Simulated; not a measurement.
# V_S in ZnS (F-43m), charge 0

How does the lattice of ZnS (F-43m) respond to V_S at charge 0, and which states lie at the filling edge? The model is a cell of 54 host atoms with 1 S taken out.

Main program and level: unnamed code; plane-wave PAW DFT, r2SCAN; relaxation and single points of a defect supercell.

**1. Starting point**

The cell holds 53 atoms: 27 Zn and 26 S. Its edges and angles: a = 11.435 Å, b = 11.435 Å, c = 11.435 Å, α = 60.0°, β = 60.0°, γ = 60.0°. It derives from ZnS (space group F-43m). Nearest the centre at fractional (0.250, 0.583, 0.583): Zn34 at 2.33 Å, Zn16 at 2.33 Å, Zn28 at 2.33 Å, Zn32 at 2.33 Å, S15 at 3.81 Å, S11 at 3.81 Å, S51 at 3.81 Å, S6 at 3.81 Å.

Known beforehand: the electronic dielectric constant, 6.09, and the static one, 9.21, computed on the host (DFPT, PBEsol, on the r2SCAN cell), and a cell off the functional's own equilibrium shifts the ionic part.

The cell's shortest repeat is 11.4 Å.

**2. Geometry, r2SCAN**

Random displacements of about 0.05 Å break the site symmetry at the start, so that the relaxation can reach a distorted minimum if there is one. Forces are taken at one point at (¼, ¼, ¼).

The input, q0.relax/input.yaml:

```yaml
crystal:
  lattice:
    - [0.0, 8.08548368, 8.08548368]
    - [8.08548368, 0.0, 8.08548368]
    - [8.08548368, 8.08548368, 0.0]
  atoms:
    - { symbol: Zn, position: [0.0, 0.0, 0.0] }
    - { symbol: S, position: [0.25, 0.25, 0.25] }
    - { symbol: Zn, position: [0.0, 0.0, 0.33333333] }
    - { symbol: S, position: [0.25, 0.25, 0.58333333] }
    - { symbol: Zn, position: [0.0, 0.0, 0.66666667] }
    - { symbol: S, position: [0.25, 0.25, 0.91666667] }
    - { symbol: Zn, position: [0.0, 0.33333333, 0.0] }
    - { symbol: S, position: [0.25, 0.58333333, 0.25] }
    - { symbol: Zn, position: [0.0, 0.33333333, 0.33333333] }
    - { symbol: Zn, position: [0.0, 0.33333333, 0.66666667] }
    - { symbol: S, position: [0.25, 0.58333333, 0.91666667] }
    - { symbol: Zn, position: [0.0, 0.66666667, 0.0] }
    - { symbol: S, position: [0.25, 0.91666667, 0.25] }
    - { symbol: Zn, position: [0.0, 0.66666667, 0.33333333] }
    - { symbol: S, position: [0.25, 0.91666667, 0.58333333] }
    - { symbol: Zn, position: [0.0, 0.66666667, 0.66666667] }
    - { symbol: S, position: [0.25, 0.91666667, 0.91666667] }
    - { symbol: Zn, position: [0.33333333, 0.0, 0.0] }
    - { symbol: S, position: [0.58333333, 0.25, 0.25] }
    - { symbol: Zn, position: [0.33333333, 0.0, 0.33333333] }
    - { symbol: S, position: [0.58333333, 0.25, 0.58333333] }
    - { symbol: Zn, position: [0.33333333, 0.0, 0.66666667] }
    - { symbol: S, position: [0.58333333, 0.25, 0.91666667] }
    - { symbol: Zn, position: [0.33333333, 0.33333333, 0.0] }
    - { symbol: S, position: [0.58333333, 0.58333333, 0.25] }
    - { symbol: Zn, position: [0.33333333, 0.33333333, 0.33333333] }
    - { symbol: S, position: [0.58333333, 0.58333333, 0.58333333] }
    - { symbol: Zn, position: [0.33333333, 0.33333333, 0.66666667] }
    - { symbol: S, position: [0.58333333, 0.58333333, 0.91666667] }
    - { symbol: Zn, position: [0.33333333, 0.66666667, 0.0] }
    - { symbol: S, position: [0.58333333, 0.91666667, 0.25] }
    - { symbol: Zn, position: [0.33333333, 0.66666667, 0.33333333] }
    - { symbol: S, position: [0.58333333, 0.91666667, 0.58333333] }
    - { symbol: Zn, position: [0.33333333, 0.66666667, 0.66666667] }
    - { symbol: S, position: [0.58333333, 0.91666667, 0.91666667] }
    - { symbol: Zn, position: [0.66666667, 0.0, 0.0] }
    - { symbol: S, position: [0.91666667, 0.25, 0.25] }
    - { symbol: Zn, position: [0.66666667, 0.0, 0.33333333] }
    - { symbol: S, position: [0.91666667, 0.25, 0.58333333] }
    - { symbol: Zn, position: [0.66666667, 0.0, 0.66666667] }
    - { symbol: S, position: [0.91666667, 0.25, 0.91666667] }
    - { symbol: Zn, position: [0.66666667, 0.33333333, 0.0] }
    - { symbol: S, position: [0.91666667, 0.58333333, 0.25] }
    - { symbol: Zn, position: [0.66666667, 0.33333333, 0.33333333] }
    - { symbol: S, position: [0.91666667, 0.58333333, 0.58333333] }
    - { symbol: Zn, position: [0.66666667, 0.33333333, 0.66666667] }
    - { symbol: S, position: [0.91666667, 0.58333333, 0.91666667] }
    - { symbol: Zn, position: [0.66666667, 0.66666667, 0.0] }
    - { symbol: S, position: [0.91666667, 0.91666667, 0.25] }
    - { symbol: Zn, position: [0.66666667, 0.66666667, 0.33333333] }
    - { symbol: S, position: [0.91666667, 0.91666667, 0.58333333] }
    - { symbol: Zn, position: [0.66666667, 0.66666667, 0.66666667] }
    - { symbol: S, position: [0.91666667, 0.91666667, 0.91666667] }
  host:
    repeats: [3, 3, 3]
    atoms:
      - { symbol: Zn, position: [0.0, 0.0, 0.0] }
      - { symbol: S, position: [0.75, 0.75, 0.75] }
basis:
  ecutwfc: 500
  xc_grid: 2
hamiltonian:
  xc: r2scan
  pseudopotentials: { kind: paw, paw: { folder: soft_1 } }
kpoints:
  mp_grid: { grid: [1, 1, 1], shift: [0.25, 0.25, 0.25] }
scf:
  occupations: { method: fixed }
  max_iter: 60
output:
  forces: true
  charged_corrections:
    epsilon: 6.09
    static_epsilon: 9.21
    defect_position: [0.25, 0.583333, 0.583333]
relax:
  f_tol: 0.02
  max_steps: 80
  random_displacement: { amplitude: 0.05, seed: 297 }
checkpoint:
  write: "../q0.relax.run"
  compress: false
  write_wavefunctions: true
  write_every: 100000
```

Launch:

```sh
$ dft run input.yaml --threads 8 --pin off --max-ram 15073MiB --backend cpu --events-out ev --progress --plain --runs-dir out
```

Numbers of over 12 decimals in the logs are rounded to 6 here.

Log:

```text
[... repeated set-up lines and file paths are left out, and long positions are rounded to six places ...]
Engine: dft, aarch64-unknown-linux-gnu
Pseudopotentials: kind: paw
Pseudopotential: Zn, paw, valence charge 12, recommended cutoff 500 eV (meta_gga), soft_1/Zn.paw
Pseudopotential: S, paw, valence charge 6, recommended cutoff 500 eV (meta_gga), soft_1/S.paw
Functional definition: r2SCAN
  parameter k0 = 0.174
  parameter k1 = 0.065
  parameter a1 = 4.9479
  exchange = r2scan_x(k0 = k0, k1 = k1, a1 = a1)
  correlation = r2scan_c
Crystal: 53 atoms, lattice volume = 1057.178 Å³
Basis set: ecut = 500 eV, 26813 PW (Γ), exchange–correlation on 180×180×180 points (8 copies of the dense FFT grid, shifted against one another)
Bands: 293, of which v1, the nominal top of the filled ones, is band 240 counted from 1 (239 counted from 0)
Symmetry: 1 space group operations
k-points: 1
Non-local potential: Zn, projectors of the file, l = 0: 2, l = 1: 2, l = 2: 3, l = 3: 1
Non-local potential: S, projectors of the file, l = 0: 2, l = 1: 2, l = 2: 1
PAW form: soft (Blöchl's): semilocal exchange-correlation on the pseudo side does not see the compensation charge
PAW frozen core: Zn, regenerated for the run's functional (the file was generated under x = pbe(κ = 0.804, μ = 0.219515), c = pbe(β = 0.066725))
PAW frozen core: S, regenerated for the run's functional (the file was generated under x = pbe(κ = 0.804, μ = 0.219515), c = pbe(β = 0.066725))
PAW one-centre angular grid: Zn, 590 points (default); XC on 160 Gauss nodes
PAW one-centre angular grid: S, 302 points (default); XC on 160 Gauss nodes
Initial density: superposition of atomic densities (chi_scale 0.1, normalization cell, long waves kept (reshape's long-wave potential 0.15 eV rms))
Initial wavefunctions: pseudopotential atomic-orbital guess
Functional: x = r2scan, c = r2scan; τ floored in thin density (d = 2e-4 eV/Å³)
SCF iter   1: F=—  HF=-113391.700915 eV  |F-HF|=—  |Δ(HF+E_count)|=         —  Δρ=5.27e-2  dr2=1.62e1  dr2_τ=3.97e-1  ethr=3.10e-3  ⟨swp⟩=5.0  Hψ=1069  notcnv=0  defer=49
preconditioner: auto → Resta (q_TF=auto, 2.392 Å⁻¹)  ε∞=5.5  [insulator: Δε(μ)=2.245 eV  Ē_g=11.793 eV  n_scr=258 (ndim 8)  ℏωp=25.0 eV  f_vac=0.002  ε∞_Penn≈5.5]
SCF iter   2: F=—  HF=-113390.222185 eV  |F-HF|=—  |Δ(HF+E_count)|=    1.48e0  Δρ=1.83e-2  dr2=3.01e0  dr2_τ=4.05e-2  ethr=3.10e-3  ⟨swp⟩=2.0  Hψ=539  notcnv=0  defer=49
SCF iter   3: F=—  HF=-113390.395134 eV  |F-HF|=—  |Δ(HF+E_count)|=   1.73e-1  Δρ=1.29e-2  dr2=1.21e0  dr2_τ=1.18e-2  ethr=6.27e-4  ⟨swp⟩=2.0  Hψ=536  notcnv=0  defer=51
SCF iter   4: F=—  HF=-113390.369989 eV  |F-HF|=—  |Δ(HF+E_count)|=   2.51e-2  Δρ=3.57e-3  dr2=9.76e-2  dr2_τ=9.94e-4  ethr=2.52e-4  ⟨swp⟩=3.0  Hψ=462  notcnv=0  defer=51
SCF iter   5: F=—  HF=-113390.386834 eV  |F-HF|=—  |Δ(HF+E_count)|=   1.68e-2  Δρ=9.41e-4  dr2=6.26e-3  dr2_τ=3.18e-4  ethr=2.03e-5  ⟨swp⟩=3.0  Hψ=538  notcnv=0  defer=51
SCF iter   6: F=—  HF=-113390.387891 eV  |F-HF|=—  |Δ(HF+E_count)|=   1.06e-3  Δρ=5.47e-4  dr2=1.97e-3  dr2_τ=2.10e-5  ethr=1.30e-6  ⟨swp⟩=2.0  Hψ=461  notcnv=0  defer=51
SCF iter   7: F=—  HF=-113390.388044 eV  |F-HF|=—  |Δ(HF+E_count)|=   1.53e-4  Δρ=2.23e-4  dr2=4.97e-4  dr2_τ=5.65e-6  ethr=4.10e-7  ⟨swp⟩=2.0  Hψ=461  notcnv=0  defer=51
SCF iter   8: F=—  HF=-113390.388019 eV  |F-HF|=—  |Δ(HF+E_count)|=   2.50e-5  Δρ=6.10e-5  dr2=2.62e-5  dr2_τ=3.07e-7  ethr=1.04e-7  ⟨swp⟩=2.0  Hψ=459  notcnv=0  defer=51
SCF iter   9: F=-113390.388028 eV  HF=-113390.388030 eV  |F-HF|=2.35e-6  |Δ(HF+E_count)|=   1.13e-5  Δρ=2.12e-5  dr2=3.08e-6  dr2_τ=5.76e-8  ethr=2.08e-9  ⟨swp⟩=5.0  Hψ=1121  notcnv=0
SCF 1 converged in 9 iterations: F = -113390.388028 eV  dr2 = 3.08e-6
  greatest PAW one-centre occupation: 0.984 electrons in one spin orbital (limit 2), on the Zn atom at site 33 (counted from 0), in its partial waves of l = 2
relax step   1: F+E_penalty+E_count = -113390.38802768 eV  Δ(F+E_penalty+E_count) = +0.000e0 eV  max|allowed force component| = 8.867e-1 eV/Å  Δτ_max = 0.0000 Å  (9 SCF iters, dr2 threshold 1.00e-5 eV, accepted)
[... the SCF cycles and remarks between the steps are left out from here to the last step ...]
relax step   2: F+E_penalty+E_count = -113390.96974323 eV  Δ(F+E_penalty+E_count) = -5.817e-1 eV  max|allowed force component| = 4.577e-1 eV/Å  Δτ_max = 0.1734 Å  (6 SCF iters, dr2 threshold 4.91e-5 eV, accepted)
relax step   3: F+E_penalty+E_count = -113391.15804071 eV  Δ(F+E_penalty+E_count) = -1.883e-1 eV  max|allowed force component| = 1.147e-1 eV/Å  Δτ_max = 0.1147 Å  (6 SCF iters, dr2 threshold 1.31e-5 eV, accepted)
relax step   4: F+E_penalty+E_count = -113391.17234822 eV  Δ(F+E_penalty+E_count) = -1.431e-2 eV  max|allowed force component| = 4.255e-2 eV/Å  Δτ_max = 0.0177 Å  (6 SCF iters, dr2 threshold 8.27e-7 eV, accepted)
relax step   5: F+E_penalty+E_count = -113391.17279813 eV  Δ(F+E_penalty+E_count) = -4.499e-4 eV  max|allowed force component| = 5.307e-2 eV/Å  Δτ_max = 0.0533 Å  (8 SCF iters, accepted)
relax step   6: F+E_penalty+E_count = -113391.17575645 eV  Δ(F+E_penalty+E_count) = -2.958e-3 eV  max|allowed force component| = 5.409e-2 eV/Å  Δτ_max = 0.0504 Å  (7 SCF iters, accepted)
relax step   7: F+E_penalty+E_count = -113391.19000462 eV  Δ(F+E_penalty+E_count) = -1.425e-2 eV  max|allowed force component| = 5.671e-2 eV/Å  Δτ_max = 0.1933 Å  (7 SCF iters, dr2 threshold 2.93e-6 eV, accepted)
relax step   8: F+E_penalty+E_count = -113391.20490329 eV  Δ(F+E_penalty+E_count) = -1.490e-2 eV  max|allowed force component| = 8.045e-2 eV/Å  Δτ_max = 0.1950 Å  (7 SCF iters, dr2 threshold 3.22e-6 eV, accepted)
relax step   9: F+E_penalty+E_count = -113391.20731500 eV  Δ(F+E_penalty+E_count) = -2.412e-3 eV  max|allowed force component| = 5.934e-2 eV/Å  Δτ_max = 0.1918 Å  (7 SCF iters, dr2 threshold 6.47e-6 eV, accepted)
relax step  10: F+E_penalty+E_count = -113391.21198074 eV  Δ(F+E_penalty+E_count) = -4.666e-3 eV  max|allowed force component| = 5.625e-2 eV/Å  Δτ_max = 0.1277 Å  (7 SCF iters, dr2 threshold 1.92e-6 eV, accepted)
relax step  11: F+E_penalty+E_count = -113391.21494399 eV  Δ(F+E_penalty+E_count) = -2.963e-3 eV  max|allowed force component| = 3.539e-2 eV/Å  Δτ_max = 0.0542 Å  (6 SCF iters, dr2 threshold 1.72e-6 eV, accepted)
relax step  12: F+E_penalty+E_count = -113391.21598127 eV  Δ(F+E_penalty+E_count) = -1.037e-3 eV  max|allowed force component| = 5.886e-3 eV/Å  Δτ_max = 0.0125 Å  (6 SCF iters, dr2 threshold 4.96e-7 eV, accepted)
iter 1 solved again at ethr=2.81e-11 eV; its pass at ethr=3.10e-3 eV (dr2=1.35e-7 eV) is discarded
SCF iter   1: F=—  HF=-113391.215981 eV  |F-HF|=—  |Δ(HF+E_count)|=         —  Δρ=3.18e-6  dr2=1.35e-7  dr2_τ=3.13e-9  ethr=2.81e-11  ⟨swp⟩=1.0  Hψ=742  notcnv=0  defer=49
SCF iter   2: F=-113391.215981 eV  HF=-113391.215981 eV  |F-HF|=6.64e-9  |Δ(HF+E_count)|=   2.46e-8  Δρ=1.73e-6  dr2=6.13e-8  dr2_τ=4.60e-10  ethr=2.08e-11  ⟨swp⟩=2.0  Hψ=993  notcnv=0
SCF 13 converged in 2 iterations: F = -113391.215981 eV  dr2 = 6.13e-8
relax step  13: F+E_penalty+E_count = -113391.21598130 eV  Δ(F+E_penalty+E_count) = -2.350e-8 eV  max|allowed force component| = 5.876e-3 eV/Å  Δτ_max = 0.0000 Å  (2 SCF iters, accepted)
NSCF: frozen V_eff on 1 k-points
the band table was solved once a step of the walk had ended and its energy, with any forces and stress, was formed, with the checks that follow a solve (1278 applications of the Hamiltonian). They found nothing against the state; [...]
iter 1 solved again at ethr=1.28e-11 eV; its pass at ethr=3.10e-3 eV (dr2=6.13e-8 eV) is discarded
SCF iter   1: F=—  HF=-113391.215981 eV  |F-HF|=—  |Δ(HF+E_count)|=         —  Δρ=1.73e-6  dr2=6.13e-8  dr2_τ=4.60e-10  ethr=1.28e-11  ⟨swp⟩=1.0  Hψ=813  notcnv=0
SCF iter   2: F=-113391.215981 eV  HF=-113391.215981 eV  |F-HF|=2.98e-9  |Δ(HF+E_count)|=   1.01e-8  Δρ=1.26e-6  dr2=3.29e-8  dr2_τ=2.06e-10  ethr=1.28e-11  ⟨swp⟩=3.0  Hψ=775  notcnv=0
SCF 14 converged in 2 iterations: F = -113391.215981 eV  dr2 = 3.29e-8
NSCF: frozen V_eff on 1 k-points
the band table was solved once a step of the walk had ended and its energy, with any forces and stress, was formed, with the checks that follow a solve (894 applications of the Hamiltonian). They found nothing against the state; [...]
SCF converged after 2 iterations
Free energy (F): -113391.215981 eV
Harris-Foulkes:  -113391.215981 eV  (|F-HF|=2.98e-9)
Internal energy: -113391.215981 eV  (E = F + TS)
E sigma→0 (E₀):  -113391.215981 eV
Fermi energy:    5.305738 eV
--- Per-component energies (eV) ---
  E_band       = -113.373405
  E_kinetic    = 6686.185112
  E_local      = -61383.469370  (includes V_loc(G=0)·N_el)
  E_nonlocal   = 23209.560054
  E_hartree    = 23467.238688
  E_xc         = -4065.359010
  E_vxc        = -3693.395185  (∫ρ·V_xc dr)
  E_paw        = -67785.336976  (= ΣΔE_a)
  E_vpaw       = -12045.998196  (= ΣTr[D̂ρ^β])
  E_aug_tail   = 0.001894  (compensation charges beyond the density's cutoff)
  E_vtau       = 179.266844  (kinetic-family band-sum trace: ∫τ·v_τ [+ j·A + Jᵃ·Aᵃ] dr)
  E_ewald      = -33512.251784
  E_core_change = -7.784590  (= ΣΔE_core)
  E_smearing   = -0.000000  (= −TS)
  E_closure    = 0.000000  (closes the sum)
  Σ components = -113391.215981   (vs F -113391.215981, Δ=0.00e0)
--- Forces (eV/Å), atoms counted from 1 ---
  atom   1  Zn    -0.00357111    -0.00243665    -0.00271375
  atom   2  S     -0.00297487    -0.00149759     0.00149493
  [... 8 atoms left out ...]
  atom  11  S      0.00239932     0.00024667     0.00146147
  [... 1 atom left out ...]
  atom  13  S     -0.00065518     0.00124874     0.00193262
  [... 1 atom left out ...]
  atom  15  S      0.00260511    -0.00206718     0.00115568
  atom  16  Zn    -0.00164199    -0.00264981    -0.00213339
  [... 10 atoms left out ...]
  atom  27  S      0.00288593    -0.00037901     0.00048224
  atom  28  Zn     0.00232060     0.00186969     0.00095683
  [... 3 atoms left out ...]
  atom  32  Zn     0.00226203     0.00069287     0.00116572
  [... 1 atom left out ...]
  atom  34  Zn    -0.00123268     0.00179842    -0.00055060
  [... 12 atoms left out ...]
  atom  47  S      0.00163328     0.00168378     0.00263294
  [... 3 atoms left out ...]
  atom  51  S      0.00113708     0.00307289     0.00065122
  [... 2 atoms left out ...]
  max |Σ_I F_I| component: 1.70e-3 eV/Å
--- Band table (eV) ---
  k-point 0: bands = ["-8.1844", "-7.7977", "-7.6203", "-7.6199", [... 285 left out ...] "12.5440", "12.6014", "12.7344", "12.7725"]
--- Relaxed structure (13 steps of the walk, 13 accepted, 0 SCFs on fresh bases) ---
  F+E_penalty+E_count = -113391.21598130 eV   max|allowed force component| = 5.876e-3 eV/Å
  atoms:
    - { symbol: Zn, position: [-0.000796, -0.000465, 0.000454] }
    - { symbol: S, position: [0.248997, 0.247896, 0.248826] }
    [... 8 atoms left out ...]
    - { symbol: S, position: [0.249838, 0.582576, 0.920749] }
    [... 1 atom left out ...]
    - { symbol: S, position: [0.250862, 0.905617, 0.256830] }
    [... 1 atom left out ...]
    - { symbol: S, position: [0.249832, 0.919832, 0.583503] }
    - { symbol: Zn, position: [0.044387, 0.646511, 0.647459] }
    [... 10 atoms left out ...]
    - { symbol: S, position: [0.587148, 0.582578, 0.583507] }
    - { symbol: Zn, position: [0.313791, 0.376788, 0.647467] }
    [... 3 atoms left out ...]
    - { symbol: Zn, position: [0.313825, 0.646556, 0.377679] }
    [... 1 atom left out ...]
    - { symbol: Zn, position: [0.346355, 0.679097, 0.679975] }
    [... 12 atoms left out ...]
    - { symbol: S, position: [0.923162, 0.583605, 0.906540] }
    [... 3 atoms left out ...]
    - { symbol: S, position: [0.923152, 0.905617, 0.584537] }
    [... 2 atoms left out ...]
```

The job ended after 2.5 min (8 threads of Arm Neoverse V2, shared host; peak memory 2.9 GiB).

The steps of the relaxation:

```
step  energy less that of the first step (eV)  largest force component (eV/Å)
   1                                   0.0000                          0.8867
   2                                  -0.5817                          0.4577
   3                                  -0.7700                          0.1147
   4                                  -0.7843                          0.0425
   5                                  -0.7848                          0.0531
   6                                  -0.7877                          0.0541
   7                                  -0.8020                          0.0567
   8                                  -0.8169                          0.0804
   9                                  -0.8193                          0.0593
  10                                  -0.8240                          0.0562
  11                                  -0.8269                          0.0354
  12                                  -0.8280                          0.0059
  13                                  -0.8280                          0.0059
```

The atoms that moved most (Å, from the sites as typed, ahead of the random displacement, the mean shift of all atoms taken out):

```csv
atom,dx,dy,dz,length
Zn16,-0.318,0.199,0.199,0.425
Zn28,0.196,-0.318,0.196,0.422
Zn32,0.196,0.196,-0.318,0.422
Zn34,0.208,0.208,0.209,0.361
S21,0.058,-0.079,-0.034,0.104
S25,0.058,-0.034,-0.079,0.104
S47,-0.080,-0.034,0.058,0.104
S51,-0.080,0.058,-0.034,0.104
```

The largest force component ends at 0.0059 eV/Å, within the tolerance of 0.02 eV/Å. The energy fell by 0.83 eV, counted from the randomly displaced start.

The atoms nearest to the centre after the run:

```csv
atom,distance (Å)
Zn16,1.922
Zn32,1.923
Zn28,1.931
Zn34,2.696
S13,3.709
S51,3.711
S25,3.712
S47,3.717
S21,3.718
S6,3.720
S8,3.765
S45,3.766
S4,3.770
```

(Part 1 of 2 ends here.)

[Logs are printed without paths, hosts, clocks, repeated set-up lines and the standing remarks that a program may print on its own settings, such as how far it seeks lower states.]

[Hosts, paths, dates, database ids (printed as entryN), source tags and the programs' standing remarks are cut or masked in the printed files.]

[A defect's name tells the site on which it was built; relaxed atoms can leave that site.]

[For some hosts the program warned that the k-mesh of the response run may be too coarse for force constants and the static dielectric constant; such warnings are not shown here.]
